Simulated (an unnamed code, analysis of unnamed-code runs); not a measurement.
# Ga_Si (−1) in a 72-atom cell of SiO2 (P3_121), part 2 of 2

One charge state (−1) of a substitutional impurity in SiO2 (P3_121), run in a cell of 72 host atoms with 1 Si taken out and 1 Ga put in.

unnamed code; plane-wave PAW DFT, PBE; relaxation and single points of a defect supercell at fixed charge in a uniform background.

So far: The starting structure; Geometry, PBE.

**3. Levels and charges at this geometry**

Level of this step: plane-wave PAW DFT, PBE; single point of a charged defect supercell on the structure relaxed with PBE; PAW set soft_1 (unnamed code).

This run also reports how far each state near the gap is spread.

File qm1.point/input.yaml:

```yaml
crystal:
  checkpoint: "../qm1.relax_smeared.run"
  host: checkpoint
total_charge: -1
basis:
  ecutwfc: 420
  xc_grid: 2
hamiltonian:
  xc: pbe
  pseudopotentials: { kind: paw, paw: { folder: soft_1 } }
kpoints:
  mp_grid: { grid: [1, 1, 1] }
scf:
  occupations: { method: fermi_dirac, width: 0.01 }
  max_iter: 100
output:
  forces: true
  eigenvalues: true
  charged_corrections:
    epsilon: [2.49, 2.49, 2.52]
    static_epsilon: [4.64, 4.64, 4.86]
    defect_position: [0.261765, 0.261765, 0.5]
  eigenstates: { localisation: true }
  populations: true
  band_densities: [{ bands: [v1, v1] }, { bands: [c1, c1] }]
  write_density: true
  write_potential: true
  volumetric_format: npy
  elf: true
checkpoint:
  read: "../qm1.relax_smeared.run"
  write: "../qm1.point.run"
  compress: false
  write_wavefunctions: false
  write_every: 100000
```

Started as:

```sh
$ dft run input.yaml --threads 4 --pin off --max-ram 11304MiB --backend cpu --events-out ev --progress --plain --runs-dir out
```

Numbers of over 12 decimals in the logs are rounded to 6 here.

What it wrote:

```text
[...]
crystal.checkpoint: the structure is that of <dir>, a `relax` run, at its step 7: its result, under pbe at a charge of -1 e; 72 atoms read, 0 with a starting moment; crystal.structure_sha256 for this input is
[...]
Crystal: 72 atoms, lattice volume = 962.188 Å³
Basis set: ecut = 420 eV, 18793 PW (Γ), exchange–correlation on 144×144×150 points (8 copies of the dense FFT grid, shifted against one another)
Bands: 269, of which v1, the nominal top of the filled ones, is band 197 counted from 1 (196 counted from 0)
Symmetry: 1 space group operations
[...]
k-points: 1
[...]
Stability of the state it starts from, as read at its close in the unpolarized treatment: not read negative (Ritz values of 1 − χ₀K, real part plus size of imaginary part, from 1.0 to 1.3, by its mixing steps under no symmetry)
[...]
SCF iter   1: F=—  HF=-45717.260279 eV  |F-HF|=—  |Δ(HF+E_count)|=         —  Δρ=2.43e-6  dr2=4.55e-8  ethr=3.66e-11  ⟨swp⟩=5.0  Hψ=644  notcnv=0
[...]
SCF iter   2: F=-45717.260279 eV  HF=-45717.260279 eV  |F-HF|=4.50e-9  |Δ(HF+E_count)|=   1.57e-9  Δρ=8.96e-7  dr2=7.72e-9  ethr=1.16e-11  ⟨swp⟩=9.0  Hψ=1665  notcnv=0
SCF 1 converged in 2 iterations: F = -45717.260279 eV  dr2 = 7.72e-9
[...]
SCF converged after 2 iterations
Free energy (F): -45717.260279 eV
[...]
Internal energy: -45717.260279 eV  (E = F + TS)
E sigma→0 (E₀):  -45717.260279 eV
Fermi energy:    5.080465 eV
[...]
--- Forces (eV/Å), atoms counted from 1 ---
  atom   1  Si    -0.00026362     0.00032622     0.00064989
  atom   2  Si    -0.00060008    -0.00059038    -0.00063267
  [... 1 atom left out ...]
  atom   4  O     -0.00025503    -0.00030824    -0.00049869
  [... 4 atoms left out ...]
  atom   9  O      0.00037287    -0.00054481     0.00051165
  atom  10  Ga    -0.00170908    -0.00231014     0.00002652
  [... 1 atom left out ...]
  atom  12  Si    -0.00008722    -0.00038262    -0.00019420
  [... 1 atom left out ...]
  atom  14  O     -0.00014490    -0.00011321     0.00021958
  [... 1 atom left out ...]
  atom  16  O     -0.00031029    -0.00099219     0.00068712
  [... 13 atoms left out ...]
  atom  30  Si    -0.00080476     0.00320344    -0.00003409
  [... 1 atom left out ...]
  atom  32  O      0.00048068    -0.00099621    -0.00004053
  [... 5 atoms left out ...]
  atom  38  Si     0.00289261     0.00111275    -0.00062700
  [... 34 atoms left out ...]
  max |Σ_I F_I| component: 5.24e-5 eV/Å
[...]
F Makov-Payne    = n/a  (the rows are of the electrons' constant alone; dft place-levels tells what screens the charge)
[...]
--- Band table (eV) ---
[...]
--- Löwdin populations: 72 sites ---
  site symbol       q [e]
     0     Si      2.2757
     1     Si      2.3045
  [... 1 atom left out ...]
     3      O      6.7700
  [... 4 atoms left out ...]
     8      O      6.7699
     9     Ga     11.8575
  [... 1 atom left out ...]
    11     Si      2.3045
  [... 1 atom left out ...]
    13      O      6.7700
  [... 1 atom left out ...]
    15      O      6.7700
  [... 13 atoms left out ...]
    29     Si      2.3044
  [... 1 atom left out ...]
    31      O      6.7606
  [... 5 atoms left out ...]
    37     Si      2.3044
  [... 34 atoms left out ...]
  spilling = 0.013028 (of n_electrons = 394.000000)
--- Band densities, each state counted as filled ---
  window                                       electrons  max residual (eV)  cut levels
  bands: [v1, v1]                               2.000000             3.2e-9           0
  bands: [c1, c1]                               2.000000             3.7e-5           0
```

Run time: 7.8 s. Hardware: 4 threads of Arm Neoverse V1, shared host; peak memory 1.1 GiB.

From eigenstates.tsv, first k-point; energies on the run's zero. The participation number counts the atoms that a state is spread over, of 72; bands count from 0.

| spin | band | energy (eV) | occupation | participation | largest share on | share |
| --- | --- | --- | --- | --- | --- | --- |
| both | 191 | 1.996 | 2.00 | 13.2 | O9 | 0.15 |
| both | 192 | 2.011 | 2.00 | 18.2 | O16 | 0.10 |
| both | 193 | 2.291 | 2.00 | 8.4 | O16 | 0.19 |
| both | 194 | 2.379 | 2.00 | 8.0 | O16 | 0.19 |
| both | 195 | 2.380 | 2.00 | 7.9 | O14 | 0.24 |
| both | 196 | 2.538 | 2.00 | 7.2 | O4 | 0.21 |
| both | 197 | 7.623 | 0.00 | 69.2 | Ga10 | 0.02 |
| both | 198 | 9.402 | 0.00 | 26.4 | Ga10 | 0.13 |
| both | 199 | 9.565 | 0.00 | 60.9 | O24 | 0.03 |
| both | 200 | 9.702 | 0.00 | 45.7 | O58 | 0.04 |
| both | 201 | 9.822 | 0.00 | 64.1 | O26 | 0.03 |

Under PBE at the zone centre alone, the highest filled state is spread over 7 of 72 atoms, and the lowest empty one, 5.08 eV above it, is spread over 69 of 72 atoms.

Valence electrons by atom (Löwdin), nearest atoms first, with the excess over far atoms of the same element, which can also hold differences between inequivalent host sites (the log counts sites from 0):

| atom | distance from the centre (Å) | electrons | excess |
| --- | --- | --- | --- |
| Ga10 | 0.10 | 11.857 | - |
| O16 | 1.77 | 6.770 | 0.009 |
| O4 | 1.78 | 6.770 | 0.009 |
| O14 | 1.88 | 6.770 | 0.009 |
| O9 | 1.89 | 6.770 | 0.009 |
| Si12 | 3.09 | 2.304 | 0.027 |
| Si2 | 3.10 | 2.304 | 0.027 |
| Si30 | 3.20 | 2.304 | 0.027 |

Smooth density of the highest filled band in the ac plane at fractional y = 0.262, through the centre, with atoms of Si and O and Ga within 0.45 Å of it.

Ten steps, logarithmic in the rise over the least value, from '_' (0.00 Å⁻³) to '@' (0.28 Å⁻³), each cell a mean:
```
________________________________________________________
______________________..____________....________________
____________________________________::..________________
________________________________________________________
________________________________________________________
________________________________________________________
____________........____________________________________
____________..----::..__________________________________
____________::--==--..__________________________________
______________::::::____________________________________
________________..____..::::::..________________________
____________..--..__..==****==::__________________..::..
..____________::..__..++@@@@##--____....__________--++==
..______::--::..__..--==%%%%**--__..::..______..::--++--
____..==%%%%**--__..--==--::::..__::..::--..____..::____
__..--**@@@@##==..__..::::..________..----..____________
____::++****++::______....____________....______________
______..::--::..________________________________________
________________________________________________________
________________________________________________________
________________________________________________________
________________________________________________________
________________________________________________________
________________________________________________________
```
Columns run along a (10.0 Å), rows up along c (11.0 Å). Atoms in or near the plane, at fractional coordinates: Si at (0.27, 0.00), Si at (0.00, 0.33), O at (0.46, 0.45), Ga at (0.27, 0.50), Si at (0.00, 0.83), O at (0.13, 0.90), O at (0.42, 0.93), Si at (0.76, 0.00), Si at (0.51, 0.33), O at (0.93, 0.44), Si at (0.77, 0.49), Si at (0.50, 0.83), O at (0.92, 0.93).

Smooth density of the lowest empty band in the ac plane at fractional y = 0.262, through the centre, with atoms of Si and O and Ga within 0.45 Å of it.

Ten even steps from '_' (-2.13 × 1e-2 Å⁻³) to '@' (2.24 × 1e-2 Å⁻³), each cell a mean:
```
++++++++++++++++++++++**++++++++++++++++++++++==++**++==
++++++++**++==++++++**@@##++++++++++**++++++++++**@@##++
++++++++##**==++++==++**++++++++++++##++==++++==++**++==
++++++++++++==++++++++++++++++++++++++++==++++++++++++++
++++++++++++++++++++++++**++++++++++++++++++++++++++++++
++++++++++++++++++++++++++++++++++++++++++++++++++++++++
++++++++++++++++++++++++++++====++++++++++++++++++++++++
++++++++++++++++++++++++++++++++++++++++++++++++++++++++
++++++++++++++++++++++++++++++++++++++++++++++++++++++++
++++++++++++++++++++++++++++++++++++++++++++++++++++++++
++++++++************++++++++++++++++++++++++++++++++++++
++++++++**##++__::**++++++==++++++++++++++++++++++======
++++++++++++**--==++++##%%++==++++++++++++++++++++****++
++++++++++++++****++++%%@@++++++++++++++==++++++++@@%%++
++++++++##**++++++++==++++++++++++++****++++++++++++++==
++++++++++++==++++++++++++++++++++++++++==++++++++++++++
++++++++++==++++++++++++++++++++++++++==++++++++++++++++
++++++++++++++++++++++++++++++++++++++++++++++++++++++++
++++++++++++++++++++++++++++====++++++++++++++++++++++++
++++++++++++++++++++++++++++++++++++++++++++++++++++++++
++++++++++++++++++++++++++++++++++++++++++++++++++++++++
++++++++++++++++++++++++++++++++++++++++++++++++++++++++
++++++++++++++++++++++++++++++++++++++++++++++++++++++++
++++++++++++++++++++++====++++++++++++++++++++++++====++
```
Columns run along a (10.0 Å), rows up along c (11.0 Å). Atoms in or near the plane, at fractional coordinates: Si at (0.27, 0.00), Si at (0.00, 0.33), O at (0.46, 0.45), Ga at (0.27, 0.50), Si at (0.00, 0.83), O at (0.13, 0.90), O at (0.42, 0.93), Si at (0.76, 0.00), Si at (0.51, 0.33), O at (0.93, 0.44), Si at (0.77, 0.49), Si at (0.50, 0.83), O at (0.92, 0.93).

ELF in the ac plane at fractional y = 0.262, through the centre, with atoms of Si and O and Ga within 0.45 Å of it. It is the smooth field of the valence electrons, not physical close to the nuclei.

Values, 13 rows by 16 columns, each cell a mean:
```
0.26 0.44 0.71 0.64 0.26 0.73 0.73 0.76 0.27 0.42 0.69 0.62 0.26 0.73 0.71 0.77
0.26 0.67 0.77 0.75 0.22 0.47 0.73 0.66 0.26 0.66 0.78 0.74 0.23 0.48 0.72 0.68
0.28 0.30 0.35 0.29 0.05 0.06 0.18 0.21 0.34 0.32 0.33 0.31 0.05 0.06 0.18 0.18
0.49 0.38 0.06 0.05 0.12 0.04 0.04 0.32 0.64 0.50 0.10 0.01 0.02 0.01 0.04 0.22
0.19 0.11 0.03 0.18 0.36 0.21 0.02 0.11 0.29 0.19 0.03 0.05 0.15 0.12 0.02 0.06
0.04 0.01 0.06 0.14 0.15 0.15 0.13 0.20 0.08 0.01 0.08 0.17 0.22 0.20 0.15 0.16
0.31 0.07 0.18 0.12 0.02 0.18 0.66 0.78 0.49 0.08 0.27 0.30 0.22 0.49 0.74 0.76
0.39 0.46 0.69 0.54 0.19 0.30 0.73 0.76 0.51 0.39 0.73 0.79 0.37 0.56 0.71 0.77
0.20 0.50 0.74 0.74 0.26 0.08 0.34 0.37 0.22 0.39 0.69 0.74 0.30 0.13 0.40 0.38
0.52 0.33 0.19 0.20 0.05 0.01 0.06 0.21 0.50 0.42 0.14 0.14 0.04 0.01 0.06 0.26
0.51 0.31 0.04 0.03 0.09 0.07 0.02 0.17 0.48 0.40 0.07 0.02 0.06 0.04 0.03 0.24
0.09 0.04 0.05 0.14 0.29 0.25 0.04 0.03 0.09 0.05 0.04 0.12 0.23 0.17 0.03 0.03
0.07 0.05 0.17 0.17 0.22 0.28 0.43 0.38 0.07 0.05 0.16 0.17 0.20 0.28 0.44 0.40
```
Columns run along a (10.0 Å), rows up along c (11.0 Å). Atoms in or near the plane, at fractional coordinates: Si at (0.27, 0.00), Si at (0.00, 0.33), O at (0.46, 0.45), Ga at (0.27, 0.50), Si at (0.00, 0.83), O at (0.13, 0.90), O at (0.42, 0.93), Si at (0.76, 0.00), Si at (0.51, 0.33), O at (0.93, 0.44), Si at (0.77, 0.49), Si at (0.50, 0.83), O at (0.92, 0.93).

From the caveats of place-levels on the PBE run of this state at the zone centre alone, each cut to its opening words:

- charge −1: it parts from the run at its places by a charge that spreads by about 2.6 Å along one vector (1.9 Å or more is wide), by its potential at epsilon [2.49, 2.49, [...]
- charge −1: its only k-point is the zone centre, where a defect's energies can be off by tenths of an eV or more
- charge −1: its displacements don't fall off away from the defect: farther atoms stand 0.058 Å off the host's places

**4. Summary of results**

```yaml
charge: −1
total_moment: none, the run has no spin polarisation
energy_gained_in_the_first_finished_relaxation_of_this_state_as_set_up: 5.45 eV, from the randomly displaced start
largest_displacement_from_the_ideal_sites: 0.34 Å
neighbours_of_ga10: O 1.82, O 1.82, O 1.83, O 1.83, Si 3.14, Si 3.14, Si 3.17, Si 3.17 Å
move_of_ga10_off_its_site: 0.10 Å
highest_filled_state_at_the_first_k_point: spread over 7 of 72 atoms
lowest_empty_state_at_the_first_k_point: 5.08 eV above it, spread over 69 of 72 atoms
```

**Reading.** At charge −1 the cell relaxes by 5.45 eV from its start (a figure that depends in part on that start) in its first finished relaxation; after the last one (PBE) atoms stand up to 0.34 Å from the ideal sites; at the first k-point the highest filled state is spread over 7 of 72 atoms and the lowest empty one lies 5.08 eV above it. place-levels (PBE) holds charge −1 at 0 μB, and puts (0/−1) at 0.72 eV above the valence top, with a gap of 5.68 eV. The energy fell by 5.454 eV from the randomly displaced start; against the sites as typed, O14 ends farthest off, by 0.34 Å, once the mean shift is taken out. Against a neutral run at the same places, place-levels reads the difference in charge as wide (2.56 Å where it is widest against the cell, wide from 1.91 Å); the carrier so read can be that of either run. Keep in mind: sampling at the zone centre alone can move energies of charged and open-shell states by tenths of an eV or more in cells of this size; PBE makes the gap too small and tends to spread out bound carriers.

[Logs are printed without paths, hosts, clocks, repeated set-up lines and the standing remarks that a program may print on its own settings, such as how far it seeks lower states.]

[Hosts, paths, dates, database ids (printed as entryN), source tags and the programs' standing remarks are cut or masked in the printed files.]

[A defect's name tells the site on which it was built; relaxed atoms can leave that site.]

[For some hosts the program warned that the k-mesh of the response run may be too coarse for force constants and the static dielectric constant; such warnings are not shown here.]
